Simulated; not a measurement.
# Elastic constants of rhombohedral BaTiO₃ for a film grown along c, from biaxial and uniaxial strain series

## Problem

A film of rhombohedral BaTiO₃ (space group R3m) grows with its hexagonal c axis, the polar axis, along the surface normal. In the language of the parent perovskite cube this is a (111) film. The substrate imposes an equal strain in all in-plane directions, while the surface is free to move. The film's designer needs the stress and the change in lattice spacing that follow.

Two series of density-functional calculations (PBEsol) are available. One imposes the in-plane strain and frees the normal; the other imposes strain along c and frees the sides. A third set of cells is under hydrostatic stress. The atoms were relaxed in every cell. Starting structures of one or more of the runs came from the Crystallography Open Database.

| quantity | symbol | value | unit | origin |
| --- | --- | --- | --- | --- |
| in-plane strain of a film, tension positive | ε_∥ | −0.3 | % | chosen condition |

1. Find which elastic constants enter, and show that the two series must obey one relation between them.
2. Obtain the constants, and predict Young's modulus along c without using the axial stresses.
3. Find how the crystal shrinks along a and c under pressure, and its bulk modulus.
4. Find the stress in the film and the change of its c lattice constant.
5. Test the results against the direct slopes.

## Three constants and one relation

Let ε∥ be the equal in-plane strain and ε⊥ the strain along c, with no shear. This strain is unchanged by a rotation about c. With a threefold axis the stress must be unchanged by a 120° turn, so it has two equal in-plane components σ∥, a normal component σ₃₃, and no shear. The first approximation is linearity: the elastic energy per volume is kept to second order,

u = ½ Σᵢⱼ Cᵢⱼεᵢεⱼ = (C₁₁ + C₁₂)ε∥² + 2C₁₃ε∥ε⊥ + ½C₃₃ε⊥².

Since ∂u/∂ε∥ = 2σ∥ and ∂u/∂ε⊥ = σ₃₃,

σ∥ = (C₁₁ + C₁₂)ε∥ + C₁₃ε⊥

σ₃₃ = 2C₃₁ε∥ + C₃₃ε⊥.

The energy requires C₃₁ = C₁₃. The two names are kept apart for a moment to see what the test measures.

For the film, σ₃₃ = 0 gives

D = −ε⊥/ε∥ = 2C₃₁/C₃₃

M = σ∥/ε∥ = (C₁₁ + C₁₂) − C₁₃D.

For stress along c with free sides, σ∥ = 0 gives

ν_c = −ε∥/ε⊥ = C₁₃/(C₁₁ + C₁₂)

E_c = σ₃₃/ε⊥ = C₃₃ − 2C₃₁ν_c.

Substitution turns the moduli into M = (C₁₁ + C₁₂)(1 − Dν_c) and E_c = C₃₃(1 − Dν_c). Hence

E_cD/(2ν_cM) = C₃₁/C₁₃ = 1.

Four slopes thus fix three constants and leave one check, E_cD = 2ν_cM. It tests the numerical quality and linearity of the series; any functional that has an energy must satisfy it.

## Slopes of the biaxial series

A line y = kε through the origin has the least squared error when Σε(y − kε) = 0, so k = Σεy/Σε². With one row at each of ±1 %, terms in ε² cancel from k; terms in ε³ do not.

Series under biaxial strain in the (0001) plane: imposed strain ε, free strain ε′ (along the normal) and mean in-plane stress σ (tension positive), both from their values at ε = 0 (computed: unnamed code, plane waves, PAW, PBEsol, atoms relaxed at each strain):

| ε (%) | ε′ (%) | σ (GPa) | ε² | ε·ε′ | ε·σ |
| --- | --- | --- | --- | --- | --- |
| −1.0 | 0.365 | −3.504 | 1.00 | −0.365 | 3.504 |
| 1.0 | −0.316 | 3.115 | 1.00 | −0.316 | 3.115 |
| sum |  |  | 2.00 | −0.681 | 6.619 |

D = −(−0.681)/2.00 = 0.3405

M = 100 × 6.619/2.00 = 330.9 GPa

The factor 100 converts strain from per cent.

## The uniaxial series and the constants

Series under uniaxial stress along [0001]: imposed strain ε, free strain ε′ (across the axis) and axial stress σ (tension positive), both from their values at ε = 0 (computed: unnamed code, plane waves, PAW, PBEsol, atoms relaxed at each strain):

| ε (%) | ε′ (%) | σ (GPa) | ε² | ε·ε′ | ε·σ |
| --- | --- | --- | --- | --- | --- |
| −1.0 | 0.128 | −2.497 | 1.00 | −0.128 | 2.497 |
| 1.0 | −0.112 | 2.283 | 1.00 | −0.112 | 2.283 |
| sum |  |  | 2.00 | −0.240 | 4.780 |

Only the free strain is used at first:

ν_c = −(−0.240)/2.00 = 0.1200

C₁₁ + C₁₂ = M/(1 − Dν_c) = 330.9/(1 − 0.3405 × 0.1200) = 345.0 GPa

C₁₃ = ν_c(C₁₁ + C₁₂) = 0.1200 × 345.0 = 41.40 GPa

C₃₃ = 2C₁₃/D = 2 × 41.40/0.3405 = 243.2 GPa

The predicted Young's modulus is

E_c = C₃₃ − 2ν_cC₁₃ = 243.2 − 2 × 0.1200 × 41.40 = 233.3 GPa.

The axial stresses, unused so far, give the direct value

E_c = 100 × 4.780/2.00 = 239.0 GPa.

## Shrinkage under pressure

Setting σ∥ = σ₃₃ = −P gives two linear equations with determinant

Δ = C₃₃(C₁₁ + C₁₂) − 2C₁₃² = 243.2 × 345.0 − 2 × 41.40² = 80480 GPa².

Their solution is ε∥ = −β_aP and ε⊥ = −β_cP, with

β_a = (C₃₃ − C₁₃)/Δ = 1000 × (243.2 − 41.40)/80480 = 2.51 TPa⁻¹

β_c = (C₁₁ + C₁₂ − 2C₁₃)/Δ = 1000 × (345.0 − 2 × 41.40)/80480 = 3.26 TPa⁻¹.

The factor 1000 converts GPa⁻¹ to TPa⁻¹. The crystal shrinks more along c, so c/a falls. This fits the polar distortion, which stretches the cell along c and is weakened by pressure.

The relative volume change is 2ε∥ + ε⊥, so 1/B = 2β_a + β_c and

B = 1000/(2 × 2.51 + 3.26) = 121 GPa.

The cells under hydrostatic stress give a separate value.

Rows under hydrostatic stress (computed: unnamed code, plane waves, PAW, PBEsol, shape and atoms relaxed):

| P (GPa) | ln(V/V₀) |
| --- | --- |
| 4.997 | −0.03567 |
| 0.001 | 0.00000 |
| −4.001 | 0.03754 |

Let s₊ and s₋ be the slopes of ln(V/V₀) against P from the middle row to the compressed and the stretched row, and h₊ and h₋ the corresponding pressure distances. The parabola through the three rows has, at the middle row, the slope

−1/B = (h₋s₊ + h₊s₋)/(h₊ + h₋),

which gives B = 119 GPa. The middle row's pressure is zero for this purpose.

## The film

For the chosen in-plane strain of −0.3 %,

σ∥ = Mε∥ = 330.9 × (−0.3000)/100 = −0.993 GPa

Δc/c = −Dε∥ = −0.3405 × (−0.3000 %) = 0.102 %.

The film is under compression and its c lattice constant grows, which a symmetric diffraction scan would see. The unequal responses at ±1 % imply a quadratic term that would raise both magnitudes by about 2 % at this strain.

## How well the series agree

| quantity | by hand | reference | unit | hand value less reference |
| --- | --- | --- | --- | --- |
| Young's modulus along c | 233.3 | 239.0 (a) | GPa | −5.7 (−2.4 %) |
| bulk modulus | 121 | 119 (b) | GPa | +2.0 (+1.7 %) |

(a) Full calculation: unnamed code, plane waves, PAW, PBEsol, atoms relaxed at each strain, slope through the origin as in the table.

(b) Full calculation: unnamed code, plane waves, PAW, PBEsol, shape and atoms relaxed under hydrostatic stress, slope at zero pressure of a parabola through the three rows.

The reciprocal relation holds to 2.4 %, with the prediction below the direct slope. Residual stress on the free sides of the uniaxial cells accounts for this. The full calculation leaves roughly 0.01 GPa there, compressive in the cell shortened along c and tensile in the stretched one, so the sides had not quite finished moving. Divided by C₁₁ + C₁₂, this is a missing sideways strain of roughly 3 × 10⁻⁵, or between 2 and 3 % of the strain behind ν_c. Since E_c = 2ν_cM/D, the prediction is too low by the same fraction. In the biaxial series the residual stress is much smaller and nearly the same at both strains, so D is hardly touched.

Some relaxed cells also kept fewer symmetry operations than they started with. The full calculation still finds the space group R3m in them, so the threefold axis survived and three constants suffice.

C₁₃ and C₃₃ inherit the error, since both are nearly proportional to ν_c. Both are therefore too low by about the same fraction as E_c, while C₁₁ + C₁₂ hardly changes.

The bulk moduli agree within the doubt of the parabola. To see this, let the bulk modulus grow as B + B′P. Integrating −1/(B + B′P) gives

ln(V/V₀) = −P/B + B′P²/(2B²) − B′²P³/(3B³) + …

A parabola matching P³ at 0, h₊ and −h₋ has slope h₊h₋ at zero. The fitted compressibility is therefore too large by the fraction B′²h₊h₋/(3B²). The curvature of the rows gives B′ ≈ 7, and the fraction is about 2 %, as large as the difference.

All these values share one functional, so their agreement does not measure the distance from experiment.

## Range of validity

The formulas hold for a single-domain, coherently strained film that keeps its threefold axis, at strains of a few tenths of a per cent. At larger strains the quadratic terms are needed. If the polarization turns, the full set of constants of the lower symmetry takes over.

The numbers are for static atoms in the rhombohedral phase, which in bulk BaTiO₃ is the low-temperature phase. On warming, other ferroelectric phases replace it, with their own constants. Near a transition the polarization softens and the linear range shrinks.

The periodic cells have no macroscopic electric field, which corresponds to short-circuited electrodes. In an open circuit, piezoelectric coupling raises C₃₃ and alters the film's response. In films a few cells thick, surface and interface elasticity enters; in thick ones, dislocations relieve the imposed strain, and only the remaining elastic strain belongs in the formulas.

Wall times in the study that this comes from, which may hold more runs than are used here (PBEsol, BaTiO3, cutoff 600 eV), on shared hosts:

| run | atoms | k-mesh | hardware | runs | wall time |
| --- | --- | --- | --- | --- | --- |
| cell relaxation | 5 | 7×7×7 | 4 threads of AMD EPYC 7B13 (Zen 3) | 1 | 20 s |
| cell relaxation and bands | 15 | 6×6×4 | 4 threads of AMD EPYC 7B13 (Zen 3) | 4 | 48 s to 1.7 min each |
| cell relaxation | 5 | 7×7×7 | 4 threads of Arm Neoverse V2 | 2 | 20 to 22 s each |
| cell relaxation and bands | 15 | 6×6×4 | 4 threads of Arm Neoverse V2 | 7 | 85 s to 3.7 min each |
| cell relaxation | 5 | 7×7×7 | 4 threads of Arm Neoverse V1 | 1 | 24 s |
| cell relaxation and bands | 15 | 6×6×4 | 4 threads of Arm Neoverse V1 | 3 | 2.9 to 3.3 min each |
| cell relaxation | 5 | 7×7×7 | 3 threads of Intel Xeon at 2.80GHz (Skylake/Cascade Lake) | 1 | 78 s |
| cell relaxation and bands | 5 | 7×7×7 | 3 threads of Intel Xeon at 2.80GHz (Skylake/Cascade Lake) | 7 | 26 to 91 s each |
| cell relaxation and bands | 5 | 7×7×7 | 4 threads of AMD EPYC 9B45 (Zen 5) | 7 | 4.3 to 12 s each |
